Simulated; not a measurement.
## CaS (Oldhamite): pressure against volume, fitted and tested on a withheld row

The database entry behind the starting cell differs from later determinations by our own check (0.1 to 0.3 % short, probably kX units), so it need not match the best structure at ambient conditions.

System: CaS (Oldhamite), 1 Ca and 1 S in the cell, space group Fm-3m. From the study “CaS (Oldhamite, Fm-3m): a volume series of phonon spectra”.

Method: DFT LDA, scalar-relativistic, plane waves, PAW. Settings shared by all rows: cutoff 420 eV, 8×8×8 k-mesh, fixed occupations.

Each row is one run; the cell is scaled evenly and the fractional positions agree within 0.0002.

Computed values, one withheld (times on 4 threads of Arm Neoverse V2, shared host):

| volume (Å³/atom) | pressure (GPa) | time |
| --- | --- | --- |
| 20.883 | 2.205 | 0.42 s |
| 21.206 | 1.065 | 0.42 s |
| 21.852 | -0.967 | 0.41 s |
| 22.175 | ? | 0.41 s |
| 22.605 | -2.972 | 0.42 s |

**Question.** Choose a law, fit it, and give the withheld pressure (volume = 22.175 Å³/atom).

**Law.** The bulk modulus is B = −dP/d ln V, and it changes with volume, so the pressure is fitted as a parabola in u = ln(V/21.852). In symbols, P = c0 + c1 u + c2 u², with pressure in GPa.

**Fit.** Least squares on 4 rows gives c0 = -0.96852, c1 = -63.7489 and c2 = 136.488.

| volume (Å³/atom) | u | computed | fit | computed − fit |
| --- | --- | --- | --- | --- |
| 20.883 | -0.045357 | 2.205 | 2.2037 | 0.0013 |
| 21.206 | -0.030008 | 1.065 | 1.0674 | -0.0024 |
| 21.852 | 0 | -0.967 | -0.9685 | 0.0015 |
| 22.605 | 0.033879 | -2.972 | -2.9716 | -0.0004 |

At V = 21.852, where u = 0, the slope gives B = −dP/d ln V = 63.7 GPa. The fit crosses zero pressure at u = -0.0147, V = 21.53 Å³/atom.

**Prediction.** At volume = 22.175 Å³/atom, u = 0.014673, so the law predicts -1.8745 GPa. The computed value is -1.871 GPa, 0.0035 above the prediction (0.2 % of it). The row lies between fitted rows, so this is an interpolation.

[Hosts, paths, dates, database ids (printed as entryN), source tags and the programs' standing remarks are cut or masked in the printed files.]

[A step with changed settings may run another functional than the one named; its input shows which.]
